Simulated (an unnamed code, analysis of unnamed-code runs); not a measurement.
**Can an added hole hop between Br atoms in LaBr3 (P6_3/m)?**

Aim: the energy barrier that a trapped hole meets when it moves from one Br atom to another one nearby in LaBr3 (P6_3/m). The model is a cell of 72 host atoms.

Main program and level: unnamed code; plane-wave PAW DFT, PBEsol+U; relaxation of all atoms of a supercell at fixed charge in a uniform background; PAW set soft_1.

Report form: the programs' logs are mostly left out.

## (1) Set-up

The cell holds 72 atoms: 18 La and 54 Br. Cell: a = 13.725 Å, b = 13.725 Å, c = 13.354 Å, α = 90.0°, β = 90.0°, γ = 120.0°. It derives from LaBr3 (space group P6_3/m). Nearest the centre at fractional (0.500, 0.500, 0.500): Br47 at 1.77 Å, Br44 at 1.77 Å, La27 at 2.54 Å, La29 at 2.54 Å, Br32 at 3.14 Å, Br38 at 3.14 Å, Br71 at 3.61 Å, Br20 at 3.61 Å.

Hubbard terms: Br p 6.0 eV. They were chosen, not fitted, to curb self-interaction in the shells named, the trial site's among them. The two sites are Br47 and Br44. The cell's shortest repeat is 13.4 Å.

## (2) The cell without the carrier

The neutral cell is relaxed first, from small random displacements, so that bond lengths and moments with the carrier can be set beside those of a relaxed cell without it.

Contents of neutral.relax/input.yaml:

```yaml
crystal:
  lattice:
    - [11.88624184, 6.86252498, 0.0]
    - [-11.88624189, 6.8625249, 0.0]
    - [0.0, 0.0, 13.35366085]
  atoms:
    - { symbol: La, position: [0.0, 0.333333, 0.25] }
    - { symbol: La, position: [0.333333, 0.0, 0.25] }
    - { symbol: La, position: [0.666667, 0.666667, 0.25] }
    - { symbol: La, position: [0.0, 0.666667, 0.083333] }
    - { symbol: La, position: [0.333333, 0.333333, 0.083333] }
    - { symbol: La, position: [0.666667, 0.0, 0.083333] }
    - { symbol: Br, position: [0.104732, 0.595307, 0.25] }
    - { symbol: Br, position: [0.438066, 0.261974, 0.25] }
[... 60 atom lines left out ...]
    - { symbol: Br, position: [0.738026, 0.176092, 0.916667] }
    - { symbol: Br, position: [0.261974, 0.823908, 0.75] }
    - { symbol: Br, position: [0.595307, 0.490575, 0.75] }
    - { symbol: Br, position: [0.928641, 0.157241, 0.75] }
basis:
  ecutwfc: 420
  xc_grid: 2
hamiltonian:
  xc: pbesol
  hubbard:
    sites: [{ species: Br, l: p, u_eff: 6.0 }]
    projectors: ortho-atomic
  pseudopotentials: { kind: paw, paw: { folder: soft_1 }, xc_functional: pbe }
kpoints:
  mp_grid: { grid: [1, 1, 1] }
scf:
  occupations: { method: fermi_dirac, width: 0.01 }
  max_iter: 120
  lower_state_search: "off"
output:
  forces: true
relax:
  f_tol: 0.02
  max_steps: 70
  random_displacement: { amplitude: 0.04, seed: 5403 }
checkpoint:
  write: "../neutral.relax.run"
  compress: false
  write_wavefunctions: true
  write_every: 100000
```

On the command line:

```sh
$ dft run input.yaml --threads 8 --pin off --max-ram 17899MiB --backend cpu --events-out ev --progress --plain --runs-dir out
```

Elapsed: 76 s, on 8 threads of Arm Neoverse V1, shared host; peak memory 2.8 GiB.

The largest displacement from an ideal site is 0.032 Å.

## (3) The hole on the first site

The nearest neighbour or neighbours of the site start displaced and the site's starting moment is changed by the carrier's spin, since a carrier doesn't trap itself in the undistorted lattice.

Contents of A.relax/input.yaml:

```yaml
crystal:
  lattice:
    - [11.88624184, 6.86252498, 0.0]
    - [-11.88624189, 6.8625249, 0.0]
    - [0.0, 0.0, 13.35366085]
  atoms:
    - { symbol: La, position: [-0.000805, 0.333307, 0.250223] }
    - { symbol: La, position: [0.332775, 0.000104, 0.250072] }
    - { symbol: La, position: [0.66954, 0.675249, 0.242042] }
    - { symbol: La, position: [-0.000715, 0.666531, 0.083563] }
    - { symbol: La, position: [0.332537, 0.3332, 0.083604] }
    - { symbol: La, position: [0.666074, -9.6e-05, 0.083421] }
    - { symbol: Br, position: [0.106477, 0.596141, 0.250238] }
    - { symbol: Br, position: [0.439741, 0.262904, 0.250092] }
[... 60 atom lines left out ...]
    - { symbol: Br, position: [0.736522, 0.177571, 0.916853] }
    - { symbol: Br, position: [0.26217, 0.822359, 0.750232] }
    - { symbol: Br, position: [0.59538, 0.488981, 0.750082] }
    - { symbol: Br, position: [0.928781, 0.155767, 0.7501] }
total_charge: 1
basis:
  ecutwfc: 420
  xc_grid: 2
hamiltonian:
  xc: pbesol
  hubbard:
    sites: [{ species: Br, l: p, u_eff: 6.0 }]
    projectors: ortho-atomic
  pseudopotentials: { kind: paw, paw: { folder: soft_1 }, xc_functional: pbe }
kpoints:
  mp_grid: { grid: [1, 1, 1] }
magnetization:
  spin_polarized: true
  initial_magnetization: 1
  spin_locking: { lock_magnetization: hard }
scf:
  occupations: { method: fermi_dirac, width: 0.01 }
  max_iter: 120
  lower_state_search: "off"
output:
  forces: true
relax:
  f_tol: 0.015
  max_steps: 70
  escape_saddle: false
checkpoint:
  write: "../A.relax.run"
  compress: false
  write_wavefunctions: true
  write_every: 100000
```

Elapsed: 7.5 min, on 8 threads; peak memory 4.5 GiB; 59 min of CPU time.

Step by step:

```csv
step,energy less that of the first step (eV),largest force component (eV/Å)
1,0.0000,0.4219
2,-0.2434,0.3387
3,-0.3358,0.1432
4,-0.3603,0.1207
5,-0.3741,0.0828
6,-0.3807,0.0417
7,-0.3854,0.0269
8,-0.3865,0.0278
9,-0.3872,0.0084
10,-0.3872,0.0084
```

The atoms that moved most (Å):

```csv
atom,dx,dy,dz,length
Br47,0.495,0.061,-0.001,0.499
Br44,0.194,0.010,-0.208,0.284
Br20,0.192,0.010,0.209,0.284
La29,-0.047,-0.268,0.000,0.272
Br16,-0.036,-0.128,-0.110,0.172
Br40,-0.035,-0.128,0.109,0.171
Br37,0.010,-0.167,0.001,0.168
Br8,-0.051,-0.068,0.113,0.141
```

The moves above count from the input, in which the site's nearest neighbours were already displaced; the distances below compare with the cell without the carrier.

Distances from Br47 without and with the hole:

```csv
atom,without (Å),with (Å)
La27,3.08,3.41
La3,3.08,3.41
La29,3.14,3.83
Br18,3.54,3.28
Br42,3.54,3.28
Br8,3.54,3.48
Br32,3.54,3.48
Br44,3.58,3.70
Br20,3.58,3.70
Br36,3.68,3.68
```

The largest changes of the moments are 0.81 μB on Br47, 0.02 μB on Br18 and 0.02 μB on Br42. The largest part sits on the chosen site.

## (4) The hole on the second site

The same start is made on the second site, to get the end of the hop.

Contents of B.relax/input.yaml:

```yaml
crystal:
  lattice:
    - [11.88624184, 6.86252498, 0.0]
    - [-11.88624189, 6.8625249, 0.0]
    - [0.0, 0.0, 13.35366085]
  atoms:
    - { symbol: La, position: [-0.000805, 0.333307, 0.250223] }
    - { symbol: La, position: [0.332775, 0.000104, 0.250072] }
[... 24 atom lines left out ...]
    - { symbol: La, position: [0.67843, 0.674151, 0.58349] }
[... 1 atom line left out ...]
    - { symbol: La, position: [0.329076, 0.32465, 0.408682] }
[... 2 atom lines left out ...]
    - { symbol: Br, position: [0.439562, 0.2627, 0.583523] }
[... 5 atom lines left out ...]
    - { symbol: Br, position: [0.558921, 0.737245, 0.416827] }
[... 5 atom lines left out ...]
    - { symbol: Br, position: [0.402989, 0.510957, 0.58336], spin: 1.0 }
[... 2 atom lines left out ...]
    - { symbol: Br, position: [0.595477, 0.488953, 0.41691] }
[... 24 atom lines left out ...]
    - { symbol: Br, position: [0.928781, 0.155767, 0.7501] }
total_charge: 1
basis:
  ecutwfc: 420
  xc_grid: 2
hamiltonian:
  xc: pbesol
  hubbard:
    sites: [{ species: Br, l: p, u_eff: 6.0 }]
    projectors: ortho-atomic
  pseudopotentials: { kind: paw, paw: { folder: soft_1 }, xc_functional: pbe }
kpoints:
  mp_grid: { grid: [1, 1, 1] }
magnetization:
  spin_polarized: true
  initial_magnetization: 1
  spin_locking: { lock_magnetization: hard }
scf:
  occupations: { method: fermi_dirac, width: 0.01 }
  max_iter: 120
  lower_state_search: "off"
output:
  forces: true
relax:
  f_tol: 0.015
  max_steps: 70
  escape_saddle: false
checkpoint:
  write: "../B.relax.run"
  compress: false
  write_wavefunctions: true
  write_every: 100000
```

The job ended after 7.2 min (8 threads; peak memory 4.5 GiB; 56 min of CPU time).

Distances from Br44 without and with the hole:

```csv
atom,without (Å),with (Å)
La29,3.08,3.41
La53,3.08,3.41
La27,3.14,3.83
Br58,3.54,3.28
Br34,3.54,3.28
Br62,3.54,3.48
Br38,3.54,3.48
Br47,3.58,3.70
Br71,3.58,3.70
Br40,3.68,3.68
```

The largest changes of the moments are 0.81 μB on Br44, 0.02 μB on Br58 and 0.02 μB on Br34. The largest part sits on the chosen site.

## (5) Points on the line between the two structures

All atoms move on the straight line between the two relaxed structures, 12.91 amu^1/2 Å long in mass-weighted terms. Each point starts from the state of the point before, once from either end, so that both localised states can be followed; the midpoint is also started with the carrier shared.

Contents of A.x0500/input.yaml:

```yaml
crystal:
  lattice:
    - [11.88624184, 6.86252498, 0.0]
    - [-11.88624189, 6.8625249, 0.0]
    - [0.0, 0.0, 13.35366085]
  atoms:
    - { symbol: La, position: [-0.003929, 0.332985, 0.248457] }
    - { symbol: La, position: [0.332702, -0.002435, 0.249525] }
[... 24 atom lines left out ...]
    - { symbol: La, position: [0.685727, 0.684088, 0.586418] }
[... 1 atom line left out ...]
    - { symbol: La, position: [0.312668, 0.316083, 0.413918] }
[... 2 atom lines left out ...]
    - { symbol: Br, position: [0.433169, 0.261846, 0.579315] }
[... 5 atom lines left out ...]
    - { symbol: Br, position: [0.565231, 0.73833, 0.42102] }
[... 5 atom lines left out ...]
    - { symbol: Br, position: [0.394769, 0.515574, 0.575656] }
[... 2 atom lines left out ...]
    - { symbol: Br, position: [0.603627, 0.484606, 0.424682], spin: 1.0 }
[... 24 atom lines left out ...]
    - { symbol: Br, position: [0.927936, 0.157344, 0.752579] }
total_charge: 1
basis:
  ecutwfc: 420
  xc_grid: 2
hamiltonian:
  xc: pbesol
  hubbard:
    sites: [{ species: Br, l: p, u_eff: 6.0 }]
    projectors: ortho-atomic
  pseudopotentials: { kind: paw, paw: { folder: soft_1 }, xc_functional: pbe }
kpoints:
  mp_grid: { grid: [1, 1, 1] }
magnetization:
  spin_polarized: true
  initial_magnetization: 1
  spin_locking: { lock_magnetization: hard }
scf:
  occupations: { method: fermi_dirac, width: 0.01 }
  max_iter: 120
  lower_state_search: "off"
output:
  forces: true
  eigenvalues: true
  eigenstates: { localisation: true }
  write_density: true
  write_potential: true
  volumetric_format: npy
checkpoint:
  read: "../A.x0375.run"
  write: "../A.x0500.run"
  compress: false
  write_wavefunctions: true
  write_every: 100000
```

Wall time 83 s (8 threads); peak memory 4.5 GiB.

States next to the filling edge at the first k-point, on the run's own zero (eigenstates.tsv). The participation number counts the atoms that a state is spread over, of 72; bands count from 0.

```csv
spin,band,energy (eV),occupation,participation,largest share on,share
down,281,2.592,1.00,27.5,Br44,0.09
down,282,2.618,1.00,27.9,Br44,0.11
down,283,2.667,1.00,25.2,Br44,0.14
down,284,2.736,1.00,42.9,Br44,0.07
down,285,2.763,1.00,34.0,Br44,0.11
down,286,2.817,1.00,12.8,Br44,0.23
down,287,4.654,0.00,1.7,Br47,0.77
down,288,6.182,0.00,1.4,La3,0.84
down,289,6.224,0.00,1.1,La3,0.94
down,290,6.237,0.00,1.1,La3,0.94
down,291,6.247,0.00,1.2,La3,0.92
up,282,2.590,1.00,30.6,Br69,0.07
up,283,2.608,1.00,26.9,Br44,0.12
up,284,2.647,1.00,28.9,Br44,0.12
up,285,2.732,1.00,42.5,Br44,0.07
up,286,2.759,1.00,40.3,Br44,0.08
up,287,2.809,1.00,14.9,Br44,0.21
up,288,6.181,0.00,1.4,La3,0.84
up,289,6.212,0.00,1.1,La3,0.95
up,290,6.236,0.00,1.1,La3,0.95
up,291,6.247,0.00,1.2,La3,0.92
up,292,6.248,0.00,1.1,La3,0.94
```

Under PBEsol+U (6 eV) at the zone centre alone, the highest filled state is spin down, spread over 13 of 72 atoms, and the lowest empty one, 1.84 eV above it, is spin down, spread over 2 of 72 atoms.

The largest moments in the atoms' spheres: Br47 0.79, Br44 0.03, Br20 0.02, Br18 0.01, Br42 0.01, Br38 0.01 μB.

Spin density in the ac plane at fractional y = 0.500, through the centre, with atoms of Br within 0.45 Å of it.

Ten even steps from '0' (0.00 e/Å³) to '9' (0.37 e/Å³), each cell a mean:
```
000000000000000000000000000000000000000
000000000000000000000000000000000000000
000000000000000000000000000000000000000
000000000000000000000000000000000000000
000000000000000000000000000000000000000
000000000000000000000000000000000000000
000000000000000000000000000000000000000
000000000000000000000000000000000000000
000000000000000000000000000000000000000
000000000000000000000000000000000000000
000000000000000000000000000000000000000
000000000000000000000000000000000000000
000000000000000000001341023100000000000
000000000000000000002793087310000000000
000000000000000000001451155200000000000
000000000000000000000000011000000000000
000000000000000000000000000000000000000
000000000000000000000000000000000000000
000000000000000000000000000000000000000
000000000000000000000000000000000000000
000000000000000000000000000000000000000
000000000000000000000000000000000000000
000000000000000000000000000000000000000
000000000000000000000000000000000000000
```
Columns run along a (13.7 Å), rows up along c (13.4 Å). Atoms in or near the plane, at fractional coordinates: Br at (0.41, 0.26), Br at (0.60, 0.08), Br at (0.39, 0.58), Br at (0.60, 0.42), Br at (0.40, 0.92), Br at (0.59, 0.74).

Electrostatic potential energy in the ac plane at fractional y = 0.500, through the centre, with atoms of Br within 0.45 Å of it. With pseudopotentials it is smooth inside the atoms' cores, unlike the true potential.

Ten even steps from '0' (-45 eV) to '9' (11 eV), each cell a mean:
```
999999999999986447999999999999888999999
998899999999950002799999999997446899999
998999999999961003899999999997557899999
999999999999997668999999999999989999999
999999988899999999999865689999999999999
999999754689999999998400048999999999889
999999865689999999998400048999999999899
999999998999999999999865689999999999999
999999999999986578999999999999888999999
998899999999840005899999999997546899999
998999999999840005899999999998657899999
999999999999986568999988889999999999999
999999988899999999999852247999999999999
999999754689999999998610005899999998889
999999865799999999998731127899999999889
999999999999999889999987789999999999999
999999999999985224899999999998878999999
998899999999961000699999999997446899999
998899999999973113799999999998657899999
999999999999998888999999999999999999999
999999987899999999999853479999999999999
999999753589999999998500028999999998889
999999865689999999999610048999999999889
999999999999999999999977789999999999999
```
Columns run along a (13.7 Å; values clipped at the 3rd and 97th percentile), rows up along c (13.4 Å). Atoms in or near the plane, at fractional coordinates: Br at (0.41, 0.26), Br at (0.60, 0.08), Br at (0.39, 0.58), Br at (0.60, 0.42), Br at (0.40, 0.92), Br at (0.59, 0.74).

Valence density in the ac plane at fractional y = 0.500, through the centre, with atoms of Br within 0.45 Å of it. It is the smooth field of the valence electrons, not physical close to the nuclei.

Ten even steps from '0' (0.0 e/Å³) to '9' (1.1 e/Å³), each cell a mean:
```
011110000000137886210001000012443100000
123310000000279459520000000026997310000
123210000000279679410000000025886310000
011100000000025664100011100001332100000
000001244310000110001467631000000001111
100002589741000000014984883100000012332
000001478631000000014974893100000012321
000000123210001110001478741000000000110
011110000000146763100011100012443100000
123310000001398588310000000025886310000
123210000001498588310000000024775310000
011100000000146763100012321001222100000
000001244310001110000269973100000001111
100002589631000000001484485100000012332
000002477531000000001389984100000012321
000000122210012332100124431000110000110
011110000000148998410000000013443100000
123310000000269329720000000126997310000
123210000000148889520000000024775310000
011100011000013443100112210001222100000
000001245420000000001478862000000001111
100002589841000000013883694100000012332
000001478631000000002797894100000012321
000000122210001211001256531000000000110
```
Columns run along a (13.7 Å), rows up along c (13.4 Å). Atoms in or near the plane, at fractional coordinates: Br at (0.41, 0.26), Br at (0.60, 0.08), Br at (0.39, 0.58), Br at (0.60, 0.42), Br at (0.40, 0.92), Br at (0.59, 0.74).

Free energies from the first end:

```csv
started from,fraction,energy (eV),moment change on Br47 (μB),on Br44 (μB)
first site,0,0.000,0.81,0.01
first site,0.125,0.026,0.82,0.01
first site,0.25,0.103,0.81,0.02
first site,0.375,0.223,0.81,0.03
first site,0.5,0.383,0.79,0.04
first site,0.625,0.578,0.78,0.05
second site,0.875,0.026,0.01,0.82
second site,0.75,0.102,0.02,0.81
second site,0.625,0.223,0.03,0.81
second site,0.5,0.383,0.04,0.79
second site,0.375,0.578,0.05,0.78
shared,0.5,0.600,0.43,0.43
second site,1,0.000,0.01,0.81
```

## (6) Summary of results

```json
{"barrier forward": "0.38 eV", "barrier backward": "0.38 eV", "distance of the two sites without the carrier": "3.58 Å", "carrier at the midpoint": "on one site"}
```

On this line the hole must cross 0.38 eV to hop 3.58 Å; both ends have the same energy within 0.005 eV. At the midpoint the lowest state found keeps the carrier on one site, so the two localised curves cross in a cusp. This suggests weak coupling and a hop slower than the barrier alone implies, though U itself penalises the shared state. With an assumed attempt frequency of 1e13 per second the rate at 300 K would be 4e+06 per second for this barrier, if every crossing succeeded. A straight line need not be the lowest path, so the true barrier at this U can be lower, or higher if the ends can still break their symmetry. A shorter hop, 3.54 Å to Br8, was not computed. No run compares the localised hole with one spread in the band, so its binding is unknown and the barrier may exceed it. Holes in halides commonly bind two halogen atoms into a pair. A U on single atoms favours the one-atom state followed here, and no pair was tried, so these numbers may not belong to the actual polaron. The program's search for lower electronic states was switched off in all runs, so that each state is followed; none is shown to be the lowest at its structure. No image-charge correction is applied; it nearly cancels along the line while the charge stays localised. Limits: sampling at the zone centre alone can move energies of charged and open-shell states by tenths of an eV or more in cells of this size; gap and trapping depend on the U chosen (Br p 6.0 eV); spin–orbit coupling, which can matter with heavy atoms, is left out.

[Logs are printed without paths, hosts, clocks, repeated set-up lines and the standing remarks that a program may print on its own settings, such as how far it seeks lower states.]

[Hosts, paths, dates, database ids (printed as entryN), source tags and the programs' standing remarks are cut or masked in the printed files.]
